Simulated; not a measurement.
# Magnetic state of HoSb from several starts, part 2 of 2

Aim: find out whether HoSb carries moments, and which collinear order costs least.

Plane-wave spin-polarised DFT; first run at PBE with U = 6 eV on Ho f; each input names its own settings.

So far, largest site moment (μB): step 2 (run 1 (ferro +)) 4.01; step 3 (run 2 (antiferro q=(0,1/2,1/2) +−)) 4.02.

In doubt: a part-filled 4f shell, where there is one, can sit in one of many states (steps 4, 5, 6), so energies may not be the lowest and differences between runs may mislead; couplings from runs with rigid moments are approximate, which bears on exchange couplings and what follows from them; derivatives with an open 4f shell can jump between states (in some of the runs), which bears on exchange couplings and what follows from them.

## 4. Start 3: antiferro q=(0,0,1/2) +−

Level of this step: PBE with U = 6 eV on Ho f; plane-wave spin-polarised DFT, collinear, default PAW files, self-consistent single point.

A self-consistent run from these starting moments shows which magnetic state they lead to.

To compare like with like, the orbital state of the lowest run so far is carried over.

This order needs a doubled cell of 4 atoms.

This run holds the same structure in another cell (b 8.669 → 4.335 Å, c 7.508 → 8.669 Å, α 30.0 → 60.0°, β 54.7 → 60.0°).

File input.yaml:

```yaml
crystal:
  lattice:
    - [0.0, 3.065, 3.065]
    - [3.065, 0.0, 3.065]
    - [6.13, 6.13, 0.0]
  atoms:
    - { symbol: Ho, position: [0.0, 0.0, 0.0], spin: 4.0 }
    - { symbol: Ho, position: [0.0, 0.0, 0.5], spin: -4.0 }
    - { symbol: Sb, position: [0.5, 0.5, 0.25] }
    - { symbol: Sb, position: [0.5, 0.5, 0.75] }
magnetization:
  spin_polarized: true
kpoints:
  mp_grid: { grid: [10, 10, 5] }
hamiltonian:
  xc: pbe
  hubbard:
    occupation_matrices:
      a0_more:
        matrix:
          - [0.9965, 0.0, 0.0, -0.0004, 0.0, 0.0, 0.0]
          - [0.0, 0.9963, 0.0, 0.0, 0.0, 0.0002, 0.0]
          - [0.0, 0.0, 0.997, 0.0, 0.0, 0.0, 0.0]
          - [-0.0004, 0.0, 0.0, 0.9967, 0.0, 0.0, 0.0]
          - [0.0, 0.0, 0.0, 0.0, 0.9955, 0.0, 0.0]
          - [0.0, 0.0002, 0.0, 0.0, 0.0, 0.9969, 0.0]
          - [0.0, 0.0, 0.0, 0.0, 0.0, 0.0, 0.9962]
      a0_less:
        matrix:
          - [0.2277, 0.0, 0.0, -0.4056, 0.0, 0.0, 0.0]
          - [0.0, 0.1829, 0.0, 0.0, 0.0, 0.3709, 0.0]
          - [0.0, 0.0, 0.9683, 0.0, 0.0, 0.0, -0.1683]
          - [-0.4056, 0.0, 0.0, 0.7845, 0.0, 0.0, 0.0]
          - [0.0, 0.0, 0.0, 0.0, 0.002, 0.0, 0.0]
          - [0.0, 0.3709, 0.0, 0.0, 0.0, 0.8292, 0.0]
          - [0.0, 0.0, -0.1683, 0.0, 0.0, 0.0, 0.0439]
    sites:
      - { site: 0, l: f, u_eff: 6.0, starting_ns: [{ spin: up, occupation_matrix: a0_more }, { spin: down, occupation_matrix: a0_less }] }
      - { site: 1, l: f, u_eff: 6.0, starting_ns: [{ spin: up, occupation_matrix: a0_less }, { spin: down, occupation_matrix: a0_more }] }
scf:
  occupations: { method: fermi_dirac, width: 0.15 }
  lower_state_search: "off"
checkpoint:
  write: ground.run
  compress: false
  write_wavefunctions: false
  write_every: 100000
```

Run with:

```sh
> dft run input.yaml --threads 2 --pin off --max-ram 5120MiB --backend cpu --events-out ev --progress --plain --runs-dir out
```

Numbers of over 12 decimals in the logs are rounded to 6 here.

The log of the run:

```text
[...]
Crystal: 4 atoms, lattice volume = 115.173 Å³
Basis set: ecut = 420 eV, 2297 PW (Γ)
Bands: 48, of which v1, the nominal top of the filled ones, is band 36 counted from 1 (35 counted from 0)
Symmetry: 2 space group operations
k-points: 252 of 500
[...]
Starting moments: Σ|m| = 8 μB on 2 of 4 sites
[...]
k-point 1 ↑: bands = [... 32 lower, 10.2070, 11.5885, 11.9608, 11.9608, 12.8060, 12.8822, 12.8822, 12.9360, ... 9 higher]
  k-point 2 ↑: bands = [... 32 lower, 10.5777, 10.5777, 11.2127, 11.2127, 12.7651, 12.8271, 12.8271, 12.9326, ... 9 higher]
  k-point 251 ↓: bands = [... 32 lower, 9.8212, 9.8744, 10.3991, 10.7537, 12.6234, 12.7980, 12.8096, 12.9377, ... 9 higher]
Occupation matrices written to <dir>
[key lines of the parts left out:]
SCF converged after 17 iterations (15 of them on 48 bands)
Magnetization: 0.0000 μB (36.0000 up, 36.0000 down)
Free energy (F): -35610.546107 eV
Fermi energy:    11.902723 eV
```

It took 2 min on 2 threads of Arm Neoverse V2, shared host; peak memory 2.1 GiB.

Site moment by atom:

| atom | site moment (μB) |
| --- | --- |
| Ho1 | 4.03 |
| Ho2 | -4.03 |
| Sb3 | 0.00 |
| Sb4 | 0.00 |

The run ends antiferromagnetic, with moments up to 4.03 μB, 0.902 meV an atom below the first run in free energy.

## 5. Order 4, typed as antiferro q=(0,1/2,1/2) +−

The same order again, its shells started from the orbital state of the lowest run.

File input.yaml:

```yaml
crystal:
  lattice:
    - [0.0, 3.065, 3.065]
    - [6.13, 0.0, 6.13]
    - [6.13, 3.065, 3.065]
  atoms:
    - { symbol: Ho, position: [0.0, 0.0, 0.0], spin: 4.0 }
    - { symbol: Ho, position: [0.0, 0.5, 0.0], spin: -4.0 }
    - { symbol: Sb, position: [0.5, 0.0, 0.5] }
    - { symbol: Sb, position: [0.5, 0.5, 0.5] }
magnetization:
  spin_polarized: true
kpoints:
  mp_grid: { grid: [10, 5, 10] }
hamiltonian:
  xc: pbe
  hubbard:
    occupation_matrices:
      a0_more:
        matrix:
          - [0.9965, 0.0, 0.0, -0.0004, 0.0, 0.0, 0.0]
          - [0.0, 0.9963, 0.0, 0.0, 0.0, 0.0002, 0.0]
          - [0.0, 0.0, 0.997, 0.0, 0.0, 0.0, 0.0]
          - [-0.0004, 0.0, 0.0, 0.9967, 0.0, 0.0, 0.0]
          - [0.0, 0.0, 0.0, 0.0, 0.9955, 0.0, 0.0]
          - [0.0, 0.0002, 0.0, 0.0, 0.0, 0.9969, 0.0]
          - [0.0, 0.0, 0.0, 0.0, 0.0, 0.0, 0.9962]
      a0_less:
        matrix:
          - [0.2279, 0.0001, 0.0003, -0.4059, 0.0, 0.0, -0.0001]
          - [0.0001, 0.1825, 0.0001, -0.0002, 0.0, 0.3707, 0.0001]
          - [0.0003, 0.0001, 0.9685, 0.0001, 0.0, 0.0, -0.1678]
          - [-0.4059, -0.0002, 0.0001, 0.7841, 0.0, 0.0001, 0.0]
          - [0.0, 0.0, 0.0, 0.0, 0.002, 0.0, 0.0]
          - [0.0, 0.3707, 0.0, 0.0001, 0.0, 0.8295, 0.0003]
          - [-0.0001, 0.0001, -0.1678, 0.0, 0.0, 0.0003, 0.0435]
    sites:
      - { site: 0, l: f, u_eff: 6.0, starting_ns: [{ spin: up, occupation_matrix: a0_more }, { spin: down, occupation_matrix: a0_less }] }
      - { site: 1, l: f, u_eff: 6.0, starting_ns: [{ spin: up, occupation_matrix: a0_less }, { spin: down, occupation_matrix: a0_more }] }
scf:
  occupations: { method: fermi_dirac, width: 0.15 }
  lower_state_search: "off"
checkpoint:
  write: ground.run
  compress: false
  write_wavefunctions: false
  write_every: 100000
```

The log of the run:

```text
[...]
Crystal: 4 atoms, lattice volume = 115.173 Å³
Basis set: ecut = 420 eV, 2245 PW (Γ)
Bands: 48, of which v1, the nominal top of the filled ones, is band 36 counted from 1 (35 counted from 0)
Symmetry: 2 space group operations
k-points: 252 of 500
[...]
Starting moments: Σ|m| = 8 μB on 2 of 4 sites
[...]
k-point 1 ↑: bands = [... 32 lower, 11.0877, 11.5831, 11.9331, 11.9543, 12.0690, 12.8327, 12.8855, 12.9230, ... 9 higher]
  k-point 2 ↑: bands = [... 32 lower, 10.1823, 10.7470, 11.1960, 11.1987, 12.6701, 12.7973, 12.8277, 12.9041, ... 9 higher]
  k-point 251 ↓: bands = [... 32 lower, 9.6014, 9.7251, 9.7266, 9.7343, 12.7477, 12.7947, 12.8220, 12.9622, ... 9 higher]
Occupation matrices written to <dir>
[key lines of the parts left out:]
SCF converged after 20 iterations (18 of them on 48 bands)
Magnetization: 0.0000 μB (36.0000 up, 36.0000 down)
Free energy (F): -35610.543768 eV
Fermi energy:    11.902602 eV
```

Run time: 1.9 min. Hardware: 2 threads; peak memory 2.1 GiB.

The run ends antiferromagnetic, with moments up to 4.02 μB, 0.317 meV an atom below the first run in free energy.

It ends on the same state as the earlier run of this order.

## 6. Run 5 (ferro +)

The same order again, its shells started from the orbital state of the lowest run.

input.yaml: that of step 5 with these lines changed.

```diff
@@ -3,8 +3,6 @@
     - [0.0, 3.065, 3.065]
-    - [6.13, 0.0, 6.13]
-    - [6.13, 3.065, 3.065]
+    - [3.065, 0.0, 3.065]
+    - [3.065, 3.065, 0.0]
   atoms:
     - { symbol: Ho, position: [0.0, 0.0, 0.0], spin: 4.0 }
-    - { symbol: Ho, position: [0.0, 0.5, 0.0], spin: -4.0 }
-    - { symbol: Sb, position: [0.5, 0.0, 0.5] }
     - { symbol: Sb, position: [0.5, 0.5, 0.5] }
@@ -13,3 +11,3 @@
 kpoints:
-  mp_grid: { grid: [10, 5, 10] }
+  mp_grid: { grid: [10, 10, 10] }
 hamiltonian:
@@ -38,3 +36,2 @@
       - { site: 0, l: f, u_eff: 6.0, starting_ns: [{ spin: up, occupation_matrix: a0_more }, { spin: down, occupation_matrix: a0_less }] }
-      - { site: 1, l: f, u_eff: 6.0, starting_ns: [{ spin: up, occupation_matrix: a0_less }, { spin: down, occupation_matrix: a0_more }] }
 scf:
```

The log of the run:

```text
[...]
Crystal: 2 atoms, lattice volume = 57.587 Å³
Basis set: ecut = 420 eV, 1139 PW (Γ)
Bands: 24, of which v1, the nominal top of the filled ones, is band 18 counted from 1 (17 counted from 0)
Symmetry: 2 space group operations
k-points: 504 of 1000
[...]
Starting moments: Σ|m| = 4 μB on 1 of 2 sites
[...]
Free energy (F): -17805.271249 eV
[...]
Internal energy: -17805.236663 eV  (E = F + TS)
E sigma→0 (E₀):  -17805.253956 eV
Entropy (-TS):   -0.034586 eV (-17.293 meV/atom)
Fermi energy:    11.902113 eV
[...]
--- Specified on-site occupations, and those of the state reported ---
  electrons in the specified blocks: 10.0131 specified, 10.0152 found
[...]
Occupation matrices written to <dir>
[key lines of the parts left out:]
SCF converged after 13 iterations
Magnetization: 3.9953 μB (19.9976 up, 16.0024 down)
```

It took 50 s on 2 threads; peak memory 1.3 GiB; 98 s of CPU time.

The run ends ferromagnetic, with moments up to 4.01 μB.

It ends on the same state as the earlier run of this order.

## 7. Energies of the orders

Lowest of the starts tried; no proof of the ground state. Ranking, by row:

| typed order | final state | order kept | energy over the lowest (meV an atom) | energy (meV a magnetic atom) | largest moment (μB) | net moment (μB a cell) | atoms |
| --- | --- | --- | --- | --- | --- | --- | --- |
| antiferro q=(0,0,1/2) +- | antiferromagnetic | yes | 0 | 0 | 4.027 | 0 | 4 |
| antiferro q=(0,1/2,1/2) +- | antiferromagnetic | yes | 0.584 | 1.168 | 4.017 | 0 | 4 |
| ferro + | ferromagnetic | yes | 0.902 | 1.804 | 4.009 | 3.995 | 2 |

## 8. Against a Heisenberg model

Couplings from a run on the lowest state (rigid moments), the nearest shells, then any above a tenth of the largest J:

| pair | distance (Å) | mean J (meV) | range within the shell (meV) |
| --- | --- | --- | --- |
| Ho–Ho | 4.33 | -0.0240 | 0.013 |
| Ho–Ho | 6.13 | -0.105 | 0 |
| Ho–Ho | 7.51 | -0.00938 | 0 |
| Ho–Ho | 8.67 | 0.00378 | 0 |
| Ho–Ho | 9.69 | -0.00538 | 0 |

With E = −Σ J e·e over ordered pairs, summed pair by pair out to 10.62 Å, the orders cost (meV a magnetic atom):

| typed order | self-consistent | from the couplings |
| --- | --- | --- |
| antiferro q=(0,0,1/2) +- | 0.0 | 0.0 |
| antiferro q=(0,1/2,1/2) +- | 1.2 | 1.1 |
| ferro + | 1.8 | 2.0 |

## 9. Summary of results

```json
{
  "lowest state found": "antiferromagnetic (typed antiferro q=(0,0,1/2) +−)",
  "largest site moment in that state": "4.03 μB",
  "net moment a cell in that state": "0 μB",
  "next state": "antiferromagnetic, 1.17 meV a magnetic atom higher"
}
```

**Reading.** Of the runs that finished, the antiferromagnetic state from the start «antiferro q=(0,0,1/2) +−» lies lowest, with moments up to 4.03 μB, 1.2 meV a magnetic atom below the next, another antiferromagnetic state. The two lowest states lie so close that the mesh, the functional or spin–orbit coupling could swap them. The moments on Ho change by no more than 1 % between the orders, so they keep their size. The couplings rank the orders as the self-consistent runs do; the largest miss is 0.165 meV, on an order at 1.80 meV.

Caveats: Only free energies at a smearing of 0.15 eV are compared; with states at the Fermi level the differences shift at zero width. Only 3 distinct collinear end states were compared; further patterns, canted and longer-period orders are not in the ranking. The cell is a database entry; whether it is the phase that this substance takes at low temperature was not checked, so the results belong to this structure alone. The program's own search for lower states was off in the run that this rests on. Open f shells have many stationary orbital fillings and no spin–orbit coupling acts here, so the state need not be the lowest and spin-only moments miss the orbital part.

[Logs and program files are shortened in this print: banners, set-up blocks, solver, clock and traceback lines can be left out without a mark of their own.]

[Logs are printed without paths, hosts, clocks, repeated set-up lines and the standing remarks that a program may print on its own settings, such as how far it seeks lower states.]

[Hosts, paths, dates, database ids (printed as entryN), source tags and the programs' standing remarks are cut or masked in the printed files.]

[Where a cell is said to come from a database of computed structures, the database is the Materials Project.]
